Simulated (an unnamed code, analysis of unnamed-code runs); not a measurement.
**V_Cl in AlClO (Pmmn), charge 0**

One charge state (0) of a vacancy in AlClO (Pmmn), run in a cell of 96 host atoms with 1 Cl taken out.

Method: plane-wave PAW DFT, PBEsol; relaxation and single points of a defect supercell, in the unnamed code.

### Step 1. Starting point

The cell holds 95 atoms: 32 Al, 31 Cl and 32 O. Its edges and angles: a = 9.610 Å, b = 9.610 Å, c = 16.575 Å, α = 90.0°, β = 90.0°, γ = 81.6°. It derives from AlClO (space group Pmmn). Nearest the centre at fractional (0.500, 0.500, 0.349): Al26 at 2.30 Å, Al49 at 2.30 Å, O94 at 2.89 Å, Cl30 at 3.14 Å, Cl54 at 3.14 Å, O57 at 3.20 Å, O80 at 3.20 Å, O34 at 3.20 Å.

Screening for the image-charge correction: ε∞ = (3.43, 2.94, 3.12), ε0 = (9.45, 5.08, 4.65), computed on the host (DFPT, PBEsol, on the LDA cell), and a cell off the functional's own equilibrium shifts the ionic part.

The cell's shortest repeat is 9.6 Å.

The total moment is held at 1 μB.

### Step 2. Relaxing the atoms, PBEsol

Random displacements of about 0.08 Å break the site symmetry at the start, so that the relaxation can reach a distorted minimum if there is one. Forces are taken at the zone centre alone. The electron count is odd, so at least one spin is unpaired; this run locks the moment at 1 μB.

q0_M1.relax_smeared/input.yaml reads:

```yaml
crystal:
  lattice:
    - [3.13885122, 3.63786706, 0.0]
    - [-3.13885122, 3.63786706, 0.0]
    - [0.0, 0.0, 8.28747699]
  atoms:
    - { symbol: Al, position: [0.25, 0.75, 0.90070797] }
    - { symbol: Al, position: [0.75, 0.25, 0.90070797] }
    - { symbol: Al, position: [0.25, 0.25, 0.09929203] }
    - { symbol: Al, position: [0.75, 0.75, 0.09929203] }
    - { symbol: Cl, position: [0.0, 0.0, 0.69836152] }
    - { symbol: Cl, position: [0.5, 0.5, 0.69836152] }
    - { symbol: Cl, position: [0.0, 0.5, 0.30163848] }
    - { symbol: Cl, position: [0.5, 0.0, 0.30163848] }
    - { symbol: O, position: [0.0, 0.5, 0.95323127] }
    - { symbol: O, position: [0.5, 0.0, 0.95323127] }
    - { symbol: O, position: [0.0, 0.0, 0.04676873] }
    - { symbol: O, position: [0.5, 0.5, 0.04676873] }
  supercell: [2, 2, 2]
  defects: [{ vacancy: 76 }]
basis:
  ecutwfc: 420
  xc_grid: 2
hamiltonian:
  xc: pbesol
kpoints:
  mp_grid: { grid: [1, 1, 1] }
magnetization:
  spin_polarized: true
  initial_magnetization: 1
  spin_locking: { lock_magnetization: hard }
scf:
  occupations: { method: fermi_dirac, width: 0.01 }
  max_iter: 80
output:
  forces: true
  charged_corrections: { epsilon: [3.43, 2.94, 3.12], static_epsilon: [9.45, 5.08, 4.65] }
relax:
  f_tol: 0.01
  max_steps: 80
  random_displacement: { amplitude: 0.08, seed: 8 }
checkpoint:
  write: "../q0_M1.relax_smeared.run"
  compress: false
  write_wavefunctions: true
  write_every: 100000
```

Launch:

```sh
$ dft run input.yaml --threads 4 --pin off --max-ram 7536MiB --backend cpu --events-out ev --progress --plain --runs-dir out
```

Numbers of over 12 decimals in the logs are rounded to 6 here.

What it wrote:

```text
[... repeated set-up lines and file paths are left out, and long positions are rounded to six places ...]
Engine: dft, aarch64-unknown-linux-gnu
Pseudopotentials: kind: paw
Pseudopotential: Al, paw, valence charge 3, recommended cutoff 420 eV (normal), Al.paw
Pseudopotential: Cl, paw, valence charge 7, recommended cutoff 420 eV (normal), Cl.paw
Pseudopotential: O, paw, valence charge 6, recommended cutoff 420 eV (normal), O.paw
Functional definition: PBEsol
  exchange = pbesol_x
  correlation = pbesol_c
Crystal: 95 atoms, lattice volume = 1514.119 Å³
Basis set: ecut = 420 eV, 29527 PW (Γ), exchange–correlation on 144×144×240 points (8 copies of the dense FFT grid, shifted against one another)
Bands: 348, of which v1, the nominal top of the filled ones, is band 253 counted from 1 (252 counted from 0)
Symmetry: 1 space group operations
k-points: 1
Non-local potential: Al, projectors of the file, l = 0: 2, l = 1: 2, l = 2: 1
Non-local potential: Cl, projectors of the file, l = 0: 2, l = 1: 2, l = 2: 2
Non-local potential: O, projectors of the file, l = 0: 2, l = 1: 2, l = 2: 1
PAW form: soft (Blöchl's): semilocal exchange-correlation on the pseudo side does not see the compensation charge
PAW frozen core: Al, regenerated for the run's functional, and the local potential with it (the file was generated under x = pbe(κ = 0.804, μ = 0.219515), c = pbe(β = 0.066725))
PAW frozen core: Cl, regenerated for the run's functional, and the local potential with it (the file was generated under x = pbe(κ = 0.804, μ = 0.219515), c = pbe(β = 0.066725))
PAW frozen core: O, regenerated for the run's functional, and the local potential with it (the file was generated under x = pbe(κ = 0.804, μ = 0.219515), c = pbe(β = 0.066725))
PAW one-centre angular grid: Al, 110 points (default); XC on 64 Gauss nodes
PAW one-centre angular grid: Cl, 110 points (default); XC on 64 Gauss nodes
PAW one-centre angular grid: O, 110 points (default); XC on 64 Gauss nodes
Starting moments: Σ|m| = 1 μB on 95 of 95 sites
Initial wavefunctions: pseudopotential atomic-orbital guess
Functional: x = pbesol(κ = 0.804, μ = 0.123457), c = pbesol(β = 0.046)
SCF iter   1: F=—  HF=-67789.444558 eV  |F-HF|=—  |Δ(HF+E_count)|=         —  Δρ=3.79e-2 (↑3.75e-2 ↓3.79e-2)  dr2=1.14e2  dr2_m=9.12e-2  M=1.000 μB ∫|m|=1.019 μB  β_m=0.30  ethr=3.10e-3  ⟨swp⟩=8.5  Hψ=3982  notcnv=0  defer=65
preconditioner: auto → Resta (q_TF=auto, 2.272 Å⁻¹)  ε∞=3.3  [insulator: Δε(μ)=2.083 eV  Ē_g=13.319 eV  σ=0.010 eV  W_gap=1.00  n_scr=294 (ndim 8)  ℏωp=20.0 eV  f_vac=0.083  D(μ)=0.00/eV (n_scr^D=0)  ε∞_Penn≈3.3]
spin=Collinear: Resta preconditioning applied to the charge; magnetization (m = ρ↑ − ρ↓) channel mixes plain (no charge-response kernel on spin).
SCF iter   2: F=—  HF=-67765.275508 eV  |F-HF|=—  |Δ(HF+E_count)|=    2.42e1  Δρ=1.75e-2 (↑1.71e-2 ↓1.75e-2)  dr2=2.63e1  dr2_m=4.89e-2  M=1.000 μB ∫|m|=1.018 μB  β_m=0.41  ethr=3.10e-3  ⟨swp⟩=3.0  Hψ=1324  notcnv=0  defer=179
SCF iter   3: F=—  HF=-67758.598976 eV  |F-HF|=—  |Δ(HF+E_count)|=    6.68e0  Δρ=8.29e-3 (↑8.26e-3 ↓8.29e-3)  dr2=2.90e0  dr2_m=9.77e-3  M=1.000 μB ∫|m|=1.035 μB  β_m=0.63  ethr=3.10e-3  ⟨swp⟩=3.0  Hψ=1178  notcnv=0  defer=179
SCF iter   4: F=—  HF=-67757.935401 eV  |F-HF|=—  |Δ(HF+E_count)|=   6.64e-1  Δρ=1.35e-3 (↑1.35e-3 ↓1.30e-3)  dr2=7.70e-2  dr2_m=1.55e-4  M=1.000 μB ∫|m|=1.059 μB  β_m=0.71  ethr=5.74e-4  ⟨swp⟩=4.0  Hψ=924  notcnv=0  defer=179
SCF iter   5: F=—  HF=-67757.957956 eV  |F-HF|=—  |Δ(HF+E_count)|=   2.26e-2  Δρ=4.24e-4 (↑4.09e-4 ↓4.24e-4)  dr2=7.87e-3  dr2_m=2.10e-5  M=1.000 μB ∫|m|=1.038 μB  β_m=0.75  ethr=1.52e-5  ⟨swp⟩=4.0  Hψ=1322  notcnv=0  defer=179
SCF iter   6: F=—  HF=-67757.963814 eV  |F-HF|=—  |Δ(HF+E_count)|=   5.86e-3  Δρ=2.33e-4 (↑2.28e-4 ↓2.33e-4)  dr2=2.49e-3  dr2_m=4.96e-6  M=1.000 μB ∫|m|=1.036 μB  β_m=0.71  ethr=1.56e-6  ⟨swp⟩=3.0  Hψ=1042  notcnv=0  defer=179
SCF iter   7: F=—  HF=-67757.966014 eV  |F-HF|=—  |Δ(HF+E_count)|=   2.20e-3  Δρ=5.19e-5 (↑5.19e-5 ↓5.08e-5)  dr2=2.26e-4  dr2_m=1.83e-7  M=1.000 μB ∫|m|=1.035 μB  β_m=0.75  ethr=4.93e-7  ⟨swp⟩=3.0  Hψ=1031  notcnv=0  defer=179
SCF iter   8: F=—  HF=-67757.966286 eV  |F-HF|=—  |Δ(HF+E_count)|=   2.72e-4  Δρ=2.27e-5 (↑2.23e-5 ↓2.27e-5)  dr2=3.46e-5  dr2_m=3.51e-8  M=1.000 μB ∫|m|=1.035 μB  β_m=0.77  ethr=4.48e-8  ⟨swp⟩=2.5  Hψ=1022  notcnv=0  defer=179
SCF iter   9: F=—  HF=-67757.966324 eV  |F-HF|=—  |Δ(HF+E_count)|=   3.79e-5  Δρ=1.40e-5 (↑1.37e-5 ↓1.40e-5)  dr2=9.53e-6  dr2_m=7.63e-9  M=1.000 μB ∫|m|=1.035 μB  β_m=0.69  ethr=6.84e-9  ⟨swp⟩=2.5  Hψ=1024  notcnv=0  defer=179
SCF iter  10: F=-67757.966327 eV  HF=-67757.966326 eV  |F-HF|=6.99e-7  |Δ(HF+E_count)|=   2.10e-6  Δρ=3.30e-6 (↑3.28e-6 ↓3.30e-6)  dr2=6.77e-7  dr2_m=2.25e-9  M=1.000 μB ∫|m|=1.035 μB  ethr=4.95e-10  ⟨swp⟩=3.0  Hψ=2225  notcnv=0
SCF 1 converged in 10 iterations: F = -67757.966327 eV  dr2 = 6.77e-7
  greatest PAW one-centre occupation: 0.910 electrons in one spin orbital (limit 2), on the Cl atom at site 53 (counted from 0), in its partial waves of l = 0
relax step   1: F+E_penalty+E_count = -67757.96632650 eV  Δ(F+E_penalty+E_count) = +0.000e0 eV  max|allowed force component| = 3.263e0 eV/Å  Δτ_max = 0.0000 Å  (10 SCF iters, dr2 threshold 2.50e-6 eV, accepted)
[... the SCF cycles and remarks between the steps are left out from here to the last step ...]
relax step   2: F+E_penalty+E_count = -67760.70485994 eV  Δ(F+E_penalty+E_count) = -2.739e0 eV  max|allowed force component| = 1.591e0 eV/Å  Δτ_max = 0.1098 Å  (6 SCF iters, dr2 threshold 1.00e-4 eV, accepted)
relax step   3: F+E_penalty+E_count = -67762.12957300 eV  Δ(F+E_penalty+E_count) = -1.425e0 eV  max|allowed force component| = 2.906e-1 eV/Å  Δτ_max = 0.1095 Å  (6 SCF iters, dr2 threshold 1.00e-4 eV, accepted)
relax step   4: F+E_penalty+E_count = -67762.15953109 eV  Δ(F+E_penalty+E_count) = -2.996e-2 eV  max|allowed force component| = 7.772e-2 eV/Å  Δτ_max = 0.0323 Å  (6 SCF iters, dr2 threshold 5.28e-6 eV, accepted)
relax step   5: F+E_penalty+E_count = -67762.16199510 eV  Δ(F+E_penalty+E_count) = -2.464e-3 eV  max|allowed force component| = 1.654e-2 eV/Å  Δτ_max = 0.0110 Å  (6 SCF iters, dr2 threshold 3.77e-7 eV, accepted)
SCF iter   1: F=—  HF=-67762.161146 eV  |F-HF|=—  |Δ(HF+E_count)|=         —  Δρ=1.92e-4 (↑1.91e-4 ↓1.92e-4)  dr2=1.54e-3  dr2_m=6.63e-6  M=1.000 μB ∫|m|=1.034 μB  β_m=0.30  ethr=4.44e-6  ⟨swp⟩=6.0  Hψ=1955  notcnv=0  defer=173
SCF iter   2: F=—  HF=-67762.160962 eV  |F-HF|=—  |Δ(HF+E_count)|=   1.84e-4  Δρ=1.38e-4 (↑1.37e-4 ↓1.38e-4)  dr2=7.63e-4  dr2_m=3.47e-6  M=1.000 μB ∫|m|=1.034 μB  β_m=0.65  ethr=3.04e-7  ⟨swp⟩=2.0  Hψ=851  notcnv=0  defer=173
SCF iter   3: F=—  HF=-67762.160843 eV  |F-HF|=—  |Δ(HF+E_count)|=   1.19e-4  Δρ=2.40e-5 (↑2.40e-5 ↓2.38e-5)  dr2=2.58e-5  dr2_m=4.19e-8  M=1.000 μB ∫|m|=1.034 μB  β_m=0.63  ethr=1.51e-7  ⟨swp⟩=2.0  Hψ=870  notcnv=0  defer=173
SCF iter   4: F=—  HF=-67762.162192 eV  |F-HF|=—  |Δ(HF+E_count)|=   1.35e-3  Δρ=9.48e-6 (↑9.34e-6 ↓9.48e-6)  dr2=4.76e-6  dr2_m=5.54e-9  M=1.000 μB ∫|m|=1.034 μB  β_m=0.71  ethr=5.11e-9  ⟨swp⟩=2.0  Hψ=1012  notcnv=0  defer=173
SCF iter   5: F=—  HF=-67762.162192 eV  |F-HF|=—  |Δ(HF+E_count)|=   1.27e-7  Δρ=2.79e-6 (↑2.79e-6 ↓2.76e-6)  dr2=5.31e-7  dr2_m=7.83e-10  M=1.000 μB ∫|m|=1.034 μB  β_m=0.66  ethr=9.42e-10  ⟨swp⟩=2.0  Hψ=1011  notcnv=0  defer=173
SCF iter   6: F=-67762.162192 eV  HF=-67762.162192 eV  |F-HF|=2.21e-8  |Δ(HF+E_count)|=   1.41e-9  Δρ=8.05e-7 (↑8.05e-7 ↓8.02e-7)  dr2=3.78e-8  dr2_m=1.27e-10  M=1.000 μB ∫|m|=1.034 μB  ethr=1.98e-11  ⟨swp⟩=4.0  Hψ=2039  notcnv=0
SCF 6 converged in 6 iterations: F = -67762.162192 eV  dr2 = 3.78e-8
relax step   6: F+E_penalty+E_count = -67762.16219218 eV  Δ(F+E_penalty+E_count) = -1.971e-4 eV  max|allowed force component| = 3.409e-3 eV/Å  Δτ_max = 0.0048 Å  (6 SCF iters, accepted)
NSCF: frozen V_eff on 1 k-points
the band table was solved once a step of the walk had ended and its energy, with any forces and stress, was formed, with the checks that follow a solve (3360 applications of the Hamiltonian). They found nothing against the state; [...]
SCF converged after 6 iterations
Stability checked in part: among states of this total moment the steps that led to this state did not find it unstable. No probe was made; neither looks for a lower state of another moment (fixed_total_moment; see scf.lower_state_search)
Magnetization: 1.0000 μB (253.0000 up, 252.0000 down)
Absolute magnetization: 1.0380 μB (∫|ρ↑−ρ↓|, with the PAW one-centre terms)
Spin contamination: 0.0018 ħ² per cell (⟨S²⟩ above its minimum at these occupations)
Per-site moments (μB) at R_I (Å): [(0.000262226, 0.771192), (0.00026233, 0.771174), (1.2337464978136922e-5, 0.771371), [... 92 left out ...]
Free energy (F): -67762.162192 eV
Harris-Foulkes:  -67762.162192 eV  (|F-HF|=2.21e-8)
Internal energy: -67762.162192 eV  (E = F + TS)
E sigma→0 (E₀):  -67762.162192 eV
Fermi energy:    6.728378 (↑ 7.367042, ↓ 5.190907) eV
--- Per-component energies (eV) ---
  E_band       = -1437.466513
  E_kinetic    = 11540.375806
  E_local      = -32288.045702  (includes V_loc(G=0)·N_el)
  E_nonlocal   = 2731.435985
  E_hartree    = 12769.961751
  E_xc         = -6939.737492
  E_vxc        = -7772.520136  (∫ρ·V_xc dr)
  E_paw        = -39334.069502  (= ΣΔE_a)
  E_vpaw       = -1188.721644  (= ΣTr[D̂ρ^β])
  E_aug_tail   = 0.082538  (compensation charges beyond the density's cutoff)
  E_ewald      = -16246.338633
  E_core_change = 4.173057  (= ΣΔE_core)
  E_smearing   = -0.000000  (= −TS)
  E_closure    = 0.000000  (closes the sum)
  Σ components = -67762.162192   (vs F -67762.162192, Δ=0.00e0)
--- Forces (eV/Å), atoms counted from 1 ---
  atom   1  Al     0.00010887    -0.00005261    -0.00128881
  atom   2  Al    -0.00036879     0.00002473    -0.00184310
  [... 3 atoms left out ...]
  atom   6  Cl    -0.00004042    -0.00044306    -0.00046014
  [... 19 atoms left out ...]
  atom  26  Al     0.00029627    -0.00052790    -0.00299589
  [... 3 atoms left out ...]
  atom  30  Cl     0.00009776    -0.00002837    -0.00023182
  [... 3 atoms left out ...]
  atom  34  O      0.00000874     0.00035319     0.00239553
  [... 14 atoms left out ...]
  atom  49  Al     0.00065218    -0.00039931    -0.00080670
  [... 4 atoms left out ...]
  atom  54  Cl    -0.00005098    -0.00014738    -0.00078949
  [... 2 atoms left out ...]
  atom  57  O      0.00017563     0.00161386     0.00165975
  [... 22 atoms left out ...]
  atom  80  O      0.00065979    -0.00014612     0.00188493
  atom  81  O     -0.00033493    -0.00089917     0.00078436
  [... 12 atoms left out ...]
  atom  94  O      0.00030899     0.00004116     0.00209361
  [... 1 atom left out ...]
  max |Σ_I F_I| component: 2.33e-5 eV/Å
--- Band table (eV) ---
  k-point 0 ↑: bands = ["-16.0409", "-16.0354", "-15.3078", "-15.2973", [... 340 left out ...] "13.2207", "13.2236", "13.2392", "13.3197"]
  k-point 0 ↓: bands = ["-16.0409", "-16.0227", "-15.3024", "-15.2956", [... 340 left out ...] "13.2295", "13.2395", "13.2623", "13.3228"]
--- Relaxed structure (6 steps of the walk, 6 accepted, 0 SCFs on fresh bases) ---
  F+E_penalty+E_count = -67762.16219218 eV   max|allowed force component| = 3.409e-3 eV/Å
  atoms:
    - { symbol: Al, position: [0.123904, 0.375209, 0.450486] }
    - { symbol: Al, position: [0.373744, 0.125361, 0.450493] }
    [... 3 atoms left out ...]
    - { symbol: Cl, position: [0.251906, 0.253364, 0.349122] }
    [... 19 atoms left out ...]
    - { symbol: Al, position: [0.379576, 0.619801, 0.452517] }
    [... 3 atoms left out ...]
    - { symbol: Cl, position: [0.258651, 0.740748, 0.348555] }
    [... 3 atoms left out ...]
    - { symbol: O, position: [0.250289, 0.498050, 0.477982] }
    [... 14 atoms left out ...]
    - { symbol: Al, position: [0.618309, 0.381065, 0.452482] }
    [... 4 atoms left out ...]
    - { symbol: Cl, position: [0.739300, 0.260105, 0.348542] }
    [... 2 atoms left out ...]
    - { symbol: O, position: [0.496579, 0.251757, 0.477979] }
    [... 22 atoms left out ...]
    - { symbol: O, position: [0.501310, 0.749087, 0.477997] }
    - { symbol: O, position: [0.747615, 0.502785, 0.477992] }
    [... 12 atoms left out ...]
    - { symbol: O, position: [0.498946, 0.500422, 0.529643] }
    [... 1 atom left out ...]
```

It took 2.5 min on 4 threads of Arm Neoverse V1, shared host; peak memory 3.1 GiB; 9.8 min of CPU time.

Relaxation path:

```tsv
step	energy less that of the first step (eV)	largest force component (eV/Å)
1	0.0000	3.2634
2	-2.7385	1.5906
3	-4.1632	0.2906
4	-4.1932	0.0777
5	-4.1957	0.0165
6	-4.1959	0.0034
```

The atoms that moved most (Å, from the sites as typed, ahead of the random displacement, the mean shift of all atoms taken out):

```tsv
atom	dx	dy	dz	length
Cl54	-0.123	-0.006	-0.011	0.124
Cl30	0.120	-0.006	-0.011	0.121
O94	-0.002	-0.006	0.103	0.103
Al49	-0.072	-0.006	0.034	0.080
Al26	0.069	-0.006	0.035	0.078
Al16	-0.001	-0.033	0.039	0.052
Cl77	-0.001	-0.050	-0.002	0.050
Cl44	-0.011	-0.037	0.025	0.046
```

The largest force component ends at 0.0034 eV/Å, within the tolerance of 0.01 eV/Å. The energy fell by 4.20 eV, counted from the randomly displaced start.

Neighbours of the ideal centre at the end:

```tsv
atom	distance (Å)
Al49	2.269
Al26	2.282
O94	2.991
Cl54	3.008
Cl30	3.026
O81	3.200
O57	3.205
O80	3.209
O34	3.214
```

(Part 1 of 2 ends here.)

[Logs are printed without paths, hosts, clocks, repeated set-up lines and the standing remarks that a program may print on its own settings, such as how far it seeks lower states.]

[Hosts, paths, dates, database ids (printed as entryN), source tags and the programs' standing remarks are cut or masked in the printed files.]

[A defect's name tells the site on which it was built; relaxed atoms can leave that site.]

[For some hosts the program warned that the k-mesh of the response run may be too coarse for force constants and the static dielectric constant; such warnings are not shown here.]
